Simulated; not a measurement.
In doubt: masses and optical values from hybrid runs of this build are listed as unsure, which bears on the screening that GW takes from such a start.

Rows from a G0W0 calculation on SnS2 (P6_3mc) (G0W0 on Hartree-Fock, plane waves, PAW; PAW set soft_1; 6×6×2 mesh, 602 empty bands, screening to 150 eV, PAW set soft_1 files), in eV. Spin-orbit coupling is left out.

```tsv
row	k	band	start	Σx	Σc at the solution	Vxc
A	(0.000, 0.167, 0.000)	v1	2.927	-18.497	1.183	-18.472
B	(0.000, 0.167, 0.000)	c2	13.162	-10.258	-3.158	-10.276
C	(0.000, -0.500, 0.000)	c1	11.033	-8.967	-2.838	-8.987
D	(0.000, -0.500, 0.000)	v1	2.640	-18.423	1.223	-18.402
E	(0.000, 0.167, 0.000)	c1	13.030	-10.423	-3.149	-10.441
F	(0.000, -0.500, 0.000)	c2	11.439	-9.228	-2.909	-9.248
```

Q: Give the quasiparticle energies and the shift of each level.

The quasiparticle equation reads E = start + Σx + Σc(E) − Vxc.

```tsv
row	E (eV)	shift (eV)
A	4.085	+1.158
B	10.022	−3.140
C	8.216	−2.817
D	3.842	+1.202
E	9.900	−3.130
F	8.549	−2.890
```

The gap over the computed points goes from 8.11 eV to 4.13 eV.

Limits: not at the basis limit; no spin-orbit coupling.

The run (G0W0, Hartree-Fock, SnS2, 6 atoms, k-mesh 6×6×2, cutoff 420 eV, 602 empty bands, screening cutoff 150 eV, contour deformation) took 2.1 min on 1 × NVIDIA H100 80GB HBM3 (shared by up to 6 runs) with 3 threads of AMD EPYC 7R13 (Zen 3), shared host.

[Paths, hosts, dates, memory and timing lines, banners, echoed tables and standing remarks are left out of the program output.]

[Logs are printed without paths, hosts, clocks, repeated set-up lines and the standing remarks that a program may print on its own settings, such as how far it seeks lower states.]

[Runs of the session that timed out or met a known fault of the program may be left out.]

[Cells called generated may have been cut or substituted from an entry of the Crystallography Open Database or the Materials Project.]

[Hosts, paths, dates, database ids (printed as entryN), source tags and the programs' standing remarks are cut or masked in the printed files.]
